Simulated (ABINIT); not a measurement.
## SnS2 (Berndtite-2T): G0W0 in ABINIT against the k mesh

How does the gap of SnS2 (Berndtite-2T) converge in the k mesh?

Main program and level: ABINIT 10.8.3; PBE and many-body steps on it, plane waves.

The database entry behind the starting cell differs from later determinations by our own check (c about 0.5 % short), so it need not match the best structure at ambient conditions.

### 1. The starting structure

The structure is trigonal, space group P-3m1 (No. 164). The conventional cell has a = 3.639 Å, b = 3.639 Å, c = 5.868 Å, α = 90.00°, β = 90.00°, γ = 120.00°. Sn has 6 S at 2.56 Å nearest. Nearest to S lie 3 Sn at 2.56 Å. Farther neighbours and most contacts between anions are not listed.

The cell and positions come from the Crystallography Open Database and are kept as given unless a step says otherwise.

### 2. Empty states on the mesh, 3×3×2 mesh, 453 bands

This step: ABINIT 10.8.3; DFT, PBE, plane waves, norm-conserving pseudopotentials.

The sums over transitions need many empty states on a uniform mesh; this step solves for them.

Input file run.abi:

```
acell 3*1.0 Angstrom
rprim 
  3.639000000016 -0.000000000004 0.000000000000
  -1.819500000005 3.151466444388 0.000000000000
  0.000000000000 0.000000000000 5.868000000000
ntypat 2
znucl 50 16
natom 3
typat 1 2 2
xred 
  0.000000000000 0.000000000000 0.000000000000
  0.333333333333 0.666666666667 0.250000000000
  0.666666666667 0.333333333333 0.750000000000
pp_dirpath "pseudos"
pseudos "Sn.upf, S.upf"
ecut 32
ngkpt 3 3 2
nshiftk 1
shiftk 0 0 0
kptopt 1
chksymbreak 0
irdden 1
istwfk *1
nband 453
prtvol 0
optdriver 6
gwr_task "HDIAGO"
paral_kgb 0
occopt 1
indata_prefix "in"
outdata_prefix "out"
tmpdata_prefix "tmp"
```

On the command line:

```sh
$ OMP_NUM_THREADS=1 mpirun -n 8 abinit run.abi > log
```

What it wrote:

```text
.Version 10.8.3 of ABINIT. v10.8.2 released Aug 2026.

 Symmetries : space group P-3 m 1 (#164); Bravais hP (primitive hexag.)
[... echo of the input left out ...]
== DATASET  1 ==================================================================
-   mpi_nproc: 8, omp_nthreads: 1 (-1 if OMP is not activated)

--- !DatasetInfo
iteration_state: {dtset: 1, }
dimensions: {natom: 3, nkpt: 6, mband: 453, nsppol: 1, nspinor: 1, nspden: 1, mpw: 3959, }
cutoff_energies: {ecut:  32.0, pawecutdg:  -1.0, }
[...]
Indirect band gap semiconductor
 Fundamental gap:     1.890 (eV)
   VBM:     3.772 (eV) at k: [ 0.0000E+00,  0.0000E+00,  0.0000E+00]
   CBM:     5.663 (eV) at k: [ 3.3333E-01,  0.0000E+00,  5.0000E-01]
 Direct gap:         1.952 (eV) at k: [ 0.0000E+00,  0.0000E+00,  0.0000E+00]

== END DATASET(S) ==============================================================
================================================================================

 -outvars: echo values of variables after computation  --------
           etotal      0.0000000000E+00
            nband         453
             nkpt           6
          spgroup         164
 [... the other variables as echoed above ...]

 Calculation completed.
```

Wall time 48 s (8 MPI ranks of Intel Xeon Platinum 8488C (Sapphire Rapids), shared host); peak memory 6.5 GiB; 6.3 min of CPU time.

This step gave:

```
gap                                                           : 1.890 eV
k of the valence top                                          : 0, 0, 0
k of the conduction bottom                                    : 0.3333, 0, 0.5
least direct gap                                              : 1.952 eV
k points computed                                             : 6
lowest point of the top converged band, above the valence top : 186.7849 eV
```

On this mesh the gap is 1.890 eV.

The density comes from a self-consistent run that is not shown.

### 3. Empty states on the mesh, 3×3×1 mesh, 130 bands

run.abi: that of step 2 with these lines changed.

```diff
@@ -16,3 +16,3 @@
 ecut 32
-ngkpt 3 3 2
+ngkpt 3 3 1
 nshiftk 1
@@ -23,3 +23,3 @@
 istwfk *1
-nband 453
+nband 130
 prtvol 0
```

What it wrote:

```text
[banner, memory and clock lines left out]
.Version 10.8.3 of ABINIT. v10.8.2 released Aug 2026.

 Symmetries : space group P-3 m 1 (#164); Bravais hP (primitive hexag.)
[... echo of the input left out ...]
== DATASET  1 ==================================================================
-   mpi_nproc: 8, omp_nthreads: 1 (-1 if OMP is not activated)

--- !DatasetInfo
iteration_state: {dtset: 1, }
dimensions: {natom: 3, nkpt: 3, mband: 130, nsppol: 1, nspinor: 1, nspden: 1, mpw: 3959, }
cutoff_energies: {ecut:  32.0, pawecutdg:  -1.0, }
[...]
Integrated=    2.6000E+01

 === KS gaps after direct diagonalization ===
 Direct band gap semiconductor
 Fundamental gap:     1.952 (eV)
   VBM:     3.772 (eV) at k: [ 0.0000E+00,  0.0000E+00,  0.0000E+00]
   CBM:     5.724 (eV) at k: [ 0.0000E+00,  0.0000E+00,  0.0000E+00]
 Direct gap:         1.952 (eV) at k: [ 0.0000E+00,  0.0000E+00,  0.0000E+00]

== END DATASET(S) ==============================================================

 -outvars: echo values of variables after computation  --------
           etotal      0.0000000000E+00
            nband         130
             nkpt           3
          spgroup         164
 [... the other variables as echoed above ...]

 Calculation completed.
```

Wall time 19 s (8 MPI ranks); peak memory 5.1 GiB.

This step gave:

- gap: 1.952 eV
- k of the valence top: 0, 0, 0
- k of the conduction bottom: 0, 0, 0
- least direct gap: 1.952 eV
- k points computed: 3
- lowest point of the top converged band, above the valence top: 70.8964 eV

On this mesh the gap is 1.952 eV.

### 4. Empty states on the mesh, 6×6×4 mesh, 130 bands

run.abi: that of step 3 with these lines changed.

```diff
@@ -16,3 +16,3 @@
 ecut 32
-ngkpt 3 3 1
+ngkpt 6 6 4
 nshiftk 1
```

What it wrote:

```text
[banner, memory and clock lines left out]
.Version 10.8.3 of ABINIT. v10.8.2 released Aug 2026.

 Symmetries : space group P-3 m 1 (#164); Bravais hP (primitive hexag.)
[... echo of the input left out ...]
== DATASET  1 ==================================================================
-   mpi_nproc: 8, omp_nthreads: 1 (-1 if OMP is not activated)

--- !DatasetInfo
iteration_state: {dtset: 1, }
dimensions: {natom: 3, nkpt: 24, mband: 130, nsppol: 1, nspinor: 1, nspden: 1, mpw: 3959, }
cutoff_energies: {ecut:  32.0, pawecutdg:  -1.0, }
[...]
Integrated=    2.6000E+01

 === KS gaps after direct diagonalization ===
 Indirect band gap semiconductor
 Fundamental gap:     1.448 (eV)
   VBM:     3.772 (eV) at k: [ 0.0000E+00,  0.0000E+00,  0.0000E+00]
   CBM:     5.220 (eV) at k: [ 5.0000E-01,  0.0000E+00,  2.5000E-01]
 Direct gap:         1.940 (eV) at k: [ 5.0000E-01,  0.0000E+00,  2.5000E-01]

== END DATASET(S) ==============================================================

 -outvars: echo values of variables after computation  --------
           etotal      0.0000000000E+00
            nband         130
             nkpt          24
          spgroup         164
 [... the other variables as echoed above ...]

 Calculation completed.
```

The job ended after 1.9 min (8 MPI ranks; peak memory 7.1 GiB; 15 min of CPU time).

Numbers from this step:

* gap: 1.448 eV
* k of the valence top: 0, 0, 0
* k of the conduction bottom: 0.5, 0, 0.25
* least direct gap: 1.940 eV
* k points computed: 24
* lowest point of the top converged band, above the valence top: 70.2074 eV

On this mesh the gap is 1.448 eV.

### 5. Screening, 3×3×1 mesh, 122 bands, screening to 163.3 eV

The RPA dielectric matrix is built and inverted for each q.

This step: RPA screening on PBE, plane waves, norm-conserving pseudopotentials.

run.abi: that of step 4 with these lines changed.

```diff
@@ -16,3 +16,3 @@
 ecut 32
-ngkpt 6 6 4
+ngkpt 3 3 1
 nshiftk 1
@@ -21,10 +21,11 @@
 chksymbreak 0
-irdden 1
 istwfk *1
-nband 130
-prtvol 0
-optdriver 6
-gwr_task "HDIAGO"
-paral_kgb 0
 occopt 1
+irdwfk 1
+optdriver 3
+nband 122
+ecuteps 6
+inclvkb 2
+awtr 1
+symchi 1
 indata_prefix "in"
```

What it wrote:

```text
.Version 10.8.3 of ABINIT. v10.8.2 released Aug 2026.

 Symmetries : space group P-3 m 1 (#164); Bravais hP (primitive hexag.)
[... echo of the input left out ...]
== DATASET  1 ==================================================================
-   mpi_nproc: 8, omp_nthreads: 1 (-1 if OMP is not activated)

--- !DatasetInfo
iteration_state: {dtset: 1, }
dimensions: {natom: 3, nkpt: 3, mband: 122, nsppol: 1, nspinor: 1, nspden: 1, mpw: 3959, }
cutoff_energies: {ecut:  32.0, pawecutdg:  -1.0, }
electrons: {nelect:   2.60000000E+01, charge:   0.00000000E+00, occopt:   1.00000000E+00, tsmear:   1.00000000E-02, }

 SCREENING: Calculation of the susceptibility and dielectric matrices

 Based on a program developped by R.W. Godby, V. Olevano, G. Onida, and L. Reining.
 Incorporated in ABINIT by V. Olevano, G.-M. Rignanese, and M. Torrent.
.Using double precision arithmetic ; gwpc =  8

[... cell and pseudopotentials left out ...]
--------------------------------------------------------------------------------

 ==== K-mesh for the wavefunctions ====
 Number of points in the irreducible wedge :     3
[... list of points left out ...]
 Together with 12 symmetry operations and time-reversal symmetry
 yields     9 points in the full Brillouin Zone.

 ==== Q-mesh for the screening function ====
 Number of points in the irreducible wedge :     3
[... list of points left out ...]
 Together with 12 symmetry operations and time-reversal symmetry
 yields     9 points in the full Brillouin Zone.

 setmesh: FFT mesh size selected  =    24x   24x   45
          total number of points  =        25920

 vcoul_init : cutoff-mode = AUXILIARY_FUNCTION
 q-points for optical limit:   1
     1)      0.000010    0.000020    0.000030

- screening: taking advantage of time-reversal symmetry
- Maximum band index for partially occupied states nbvw = 13
- Remaining bands to be divided among processors   nbcw = 109
- Number of bands treated by each node ~13

 Number of electrons calculated from density =   26.0000; Expected =   26.0000
 average of density, n =  0.057252
 r_s =    1.6096
 omega_plasma =   23.0808 [eV]

 calculating chi0 at frequencies [eV] :
  1    0.000000E+00    0.000000E+00
  2    0.000000E+00    2.308084E+01

--------------------------------------------------------------------------------
  q-point number  1        q = ( 0.000000, 0.000000, 0.000000) [r.l.u.]
--------------------------------------------------------------------------------
[... chi0 elements left out ...]
 For q-point:  0.000010 0.000020 0.000030
  dielectric constant =  12.3860
  dielectric constant without local fields =  14.3444

  Average fulfillment of the sum rule on Im[epsilon] for q-point    1 :     80.24  [%]
[... wings left out ...]
  q-point number  2        q = ( 0.333333, 0.000000, 0.000000) [r.l.u.]
--------------------------------------------------------------------------------
[... chi0 elements left out ...]
  Average fulfillment of the sum rule on Im[epsilon] for q-point    2 :     87.52  [%]

 [... 1 further q-points ...]
```

Run time: 5.5 s. Hardware: 8 MPI ranks; peak memory 0.8 GiB; 42 s of CPU time.

Numbers from this step:

```
ε∞ with local fields, on this mesh, along the program's q direction : 12.39
the same without local fields                                       : 14.34
plasma frequency                                                    : 23.08 eV
plane waves in the screening matrix                                 : 313
```

Local fields lower ε∞ by 14 %. On a Γ-centred mesh this coarse the value itself is usually too large, while a short band sum pulls it down.

### 6. 3×3×1

This step: G0W0 on PBE, plane waves, norm-conserving pseudopotentials.

run.abi: that of step 5 with these lines changed.

```diff
@@ -24,8 +24,15 @@
 irdwfk 1
-optdriver 3
+optdriver 4
 nband 122
+gwcalctyp 0
+ecutsigx 32
+symsigma 1
+nkptgw 1
+kptgw 
+  0.0000000000 0.0000000000 0.0000000000
+bdgw 
+  11 15
 ecuteps 6
-inclvkb 2
-awtr 1
-symchi 1
+irdscr 1
+ppmodel 1
 indata_prefix "in"
```

What it wrote:

```text
.Version 10.8.3 of ABINIT. v10.8.2 released Aug 2026.

 Symmetries : space group P-3 m 1 (#164); Bravais hP (primitive hexag.)
[... echo of the input left out ...]
== DATASET  1 ==================================================================
-   mpi_nproc: 8, omp_nthreads: 1 (-1 if OMP is not activated)

--- !DatasetInfo
iteration_state: {dtset: 1, }
dimensions: {natom: 3, nkpt: 3, mband: 122, nsppol: 1, nspinor: 1, nspden: 1, mpw: 3959, }
cutoff_energies: {ecut:  32.0, pawecutdg:  -1.0, }
electrons: {nelect:   2.60000000E+01, charge:   0.00000000E+00, occopt:   1.00000000E+00, tsmear:   1.00000000E-02, }

 SIGMA: Calculation of the GW corrections

 Based on a program developped by R.W. Godby, V. Olevano, G. Onida, and L. Reining.
 Incorporated in ABINIT by V. Olevano, G.-M. Rignanese, and M. Torrent.
.Using double precision arithmetic ; gwpc =  8

[... cell and pseudopotentials left out ...]
--------------------------------------------------------------------------------

 ==== K-mesh for the wavefunctions ====
 Number of points in the irreducible wedge :     3
[... list of points left out ...]
 Together with 12 symmetry operations and time-reversal symmetry
 yields     9 points in the full Brillouin Zone.

 ==== Q-mesh for screening function ====
 Number of points in the irreducible wedge :     3
[... list of points left out ...]
 Together with 12 symmetry operations and time-reversal symmetry
 yields     9 points in the full Brillouin Zone.

 vcoul_init : cutoff-mode = AUXILIARY_FUNCTION
 q-points for optical limit:   1
     1)      0.000010    0.000020    0.000030
 setmesh: FFT mesh size selected  =    32x   32x   60
          total number of points  =        61440

 Number of electrons calculated from density =   26.0000; Expected =   26.0000
 average of density, n =  0.057252
 r_s =    1.6096
 omega_plasma =   23.0808 [eV]

 === KS Band Gaps ===
  >>>> For spin  1
   Minimum direct gap =   1.9522 [eV], located at k-point      :   0.0000  0.0000  0.0000
   Fundamental gap    =   1.9522 [eV], Top of valence bands at :   0.0000  0.0000  0.0000
                                       Bottom of conduction at :   0.0000  0.0000  0.0000
 SIGMA fundamental parameters:
 PLASMON POLE MODEL  1
 number of plane-waves for SigmaX                 3959
 number of plane-waves for SigmaC and W            313
 number of plane-waves for wavefunctions          3959
 number of bands                                   122
 number of independent spin polarizations            1
 number of spinorial components                      1
 number of k-points in IBZ                           3
 number of q-points in IBZ                           3
 number of symmetry operations                      12
 number of k-points in BZ                            9
 number of q-points in BZ                            9
 number of frequencies for dSigma/dE                 9
 frequency step for dSigma/dE [eV]                0.25
 number of omega for Sigma on real axis              0
 max omega for Sigma on real axis  [eV]           0.00
 zcut for avoiding poles [eV]                     0.10

 EPSILON^-1 parameters (SCR file):
 dimension of the eps^-1 matrix on file            313
 dimension of the eps^-1 matrix used               313
 number of plane-waves for wavefunctions          3959
 number of bands                                   122
 number of q-points in IBZ                           3
 number of frequencies                               2
 number of real frequencies                          1
 number of imag frequencies                          1

 matrix elements of self-energy operator (all in [eV])

 Perturbative Calculation

--- !SelfEnergy_ee
iteration_state: {dtset: 1, }
kpoint     : [   0.000,    0.000,    0.000, ]
spin       : 1
KS_gap     :    1.952
QP_gap     :    2.603
Delta_QP_KS:    0.651
data: !SigmaeeData |
     Band     E0 <VxcDFT>   SigX SigC(E0)      Z dSigC/dE  Sig(E)    E-E0       E
       11   3.379 -13.528 -16.062   2.236   0.766  -0.305 -13.756  -0.228   3.151
       12   3.379 -13.528 -16.062   2.236   0.766  -0.305 -13.756  -0.228   3.151
       13   3.772 -13.453 -16.284   2.287   0.762  -0.312 -13.868  -0.416   3.357
       14   5.724 -12.644  -8.489  -3.857   0.788  -0.268 -12.409   0.235   5.960
       15   7.427 -10.574  -6.332  -4.142   0.802  -0.247 -10.494   0.080   7.507

== END DATASET(S) ==============================================================
================================================================================

 -outvars: echo values of variables after computation  --------
           etotal      0.0000000000E+00
            nband         122
             nkpt           3
          spgroup         164
 [... the other variables as echoed above ...]

 Calculation completed.
```

The job ended after 3.4 s (8 MPI ranks; peak memory 0.91 GiB).

This step gave:

| Property | Result |
| --- | --- |
| G0W0 gap on the points computed | 2.603 eV |
| starting gap on the mesh | 1.952 eV |
| k of the valence top | 0, 0, 0 |
| k of the conduction bottom | 0, 0, 0 |
| Z at the valence top | 0.762 |
| Z at the conduction bottom | 0.788 |
| least direct G0W0 gap on the computed points | 2.603 eV |

### 7. Screening, 3×3×2 mesh, 122 bands, screening to 163.3 eV

This step: RPA screening on PBE, plane waves, norm-conserving pseudopotentials.

run.abi: that of step 6 with these lines changed.

```diff
@@ -16,3 +16,3 @@
 ecut 32
-ngkpt 3 3 1
+ngkpt 3 3 2
 nshiftk 1
@@ -24,15 +24,8 @@
 irdwfk 1
-optdriver 4
+optdriver 3
 nband 122
-gwcalctyp 0
-ecutsigx 32
-symsigma 1
-nkptgw 1
-kptgw 
-  0.0000000000 0.0000000000 0.0000000000
-bdgw 
-  11 15
 ecuteps 6
-irdscr 1
-ppmodel 1
+inclvkb 2
+awtr 1
+symchi 1
 indata_prefix "in"
```

What it wrote:

```text
.Version 10.8.3 of ABINIT. v10.8.2 released Aug 2026.

 Symmetries : space group P-3 m 1 (#164); Bravais hP (primitive hexag.)
[... echo of the input left out ...]
== DATASET  1 ==================================================================
-   mpi_nproc: 8, omp_nthreads: 1 (-1 if OMP is not activated)

--- !DatasetInfo
iteration_state: {dtset: 1, }
dimensions: {natom: 3, nkpt: 6, mband: 122, nsppol: 1, nspinor: 1, nspden: 1, mpw: 3959, }
cutoff_energies: {ecut:  32.0, pawecutdg:  -1.0, }
electrons: {nelect:   2.60000000E+01, charge:   0.00000000E+00, occopt:   1.00000000E+00, tsmear:   1.00000000E-02, }

 SCREENING: Calculation of the susceptibility and dielectric matrices

 Based on a program developped by R.W. Godby, V. Olevano, G. Onida, and L. Reining.
 Incorporated in ABINIT by V. Olevano, G.-M. Rignanese, and M. Torrent.
.Using double precision arithmetic ; gwpc =  8

[... cell and pseudopotentials left out ...]
--------------------------------------------------------------------------------

 ==== K-mesh for the wavefunctions ====
 Number of points in the irreducible wedge :     6
[... list of points left out ...]
 Together with 12 symmetry operations and time-reversal symmetry
 yields    18 points in the full Brillouin Zone.

 ==== Q-mesh for the screening function ====
 Number of points in the irreducible wedge :     6
[... list of points left out ...]
 Together with 12 symmetry operations and time-reversal symmetry
 yields    18 points in the full Brillouin Zone.

 setmesh: FFT mesh size selected  =    24x   24x   45
          total number of points  =        25920

 vcoul_init : cutoff-mode = AUXILIARY_FUNCTION
 q-points for optical limit:   1
     1)      0.000010    0.000020    0.000030

- screening: taking advantage of time-reversal symmetry
- Maximum band index for partially occupied states nbvw = 13
- Remaining bands to be divided among processors   nbcw = 109
- Number of bands treated by each node ~13

 Number of electrons calculated from density =   26.0000; Expected =   26.0000
 average of density, n =  0.057252
 r_s =    1.6096
 omega_plasma =   23.0808 [eV]

 calculating chi0 at frequencies [eV] :
  1    0.000000E+00    0.000000E+00
  2    0.000000E+00    2.308084E+01

--------------------------------------------------------------------------------
  q-point number  1        q = ( 0.000000, 0.000000, 0.000000) [r.l.u.]
--------------------------------------------------------------------------------
[... chi0 elements left out ...]
 For q-point:  0.000010 0.000020 0.000030
  dielectric constant =  10.9883
  dielectric constant without local fields =  12.8020

  Average fulfillment of the sum rule on Im[epsilon] for q-point    1 :     80.17  [%]
[... wings left out ...]
  q-point number  2        q = ( 0.333333, 0.000000, 0.000000) [r.l.u.]
--------------------------------------------------------------------------------
[... chi0 elements left out ...]
  Average fulfillment of the sum rule on Im[epsilon] for q-point    2 :     87.55  [%]

 [... 4 further q-points ...]
```

Run time: 19 s. Hardware: 8 MPI ranks; peak memory 1.3 GiB; 2.5 min of CPU time.

This step gave:

```
ε∞ with local fields, on this mesh, along the program's q direction : 10.99
the same without local fields                                       : 12.80
plasma frequency                                                    : 23.08 eV
plane waves in the screening matrix                                 : 313
```

[end of part 1 of 2]

[Paths, hosts, dates, memory and timing lines, banners, echoed tables and standing remarks are left out of the program output.]

[Logs are printed without paths, hosts, clocks, repeated set-up lines and the standing remarks that a program may print on its own settings, such as how far it seeks lower states.]

[Runs of the session that timed out or met a known fault of the program may be left out.]

[Hosts, paths, dates, database ids (printed as entryN), source tags and the programs' standing remarks are cut or masked in the printed files.]

[G0W0 gaps are taken among the corrected bands and points alone; a level outside them can change the order at an edge.]

[Where the unnamed code stands beside ABINIT at settings called matched, ABINIT's density can come from a denser mesh and the files from another edition; pairs whose starting gaps differed by over 0.03 eV were left out, so agreement reads better than it is.]
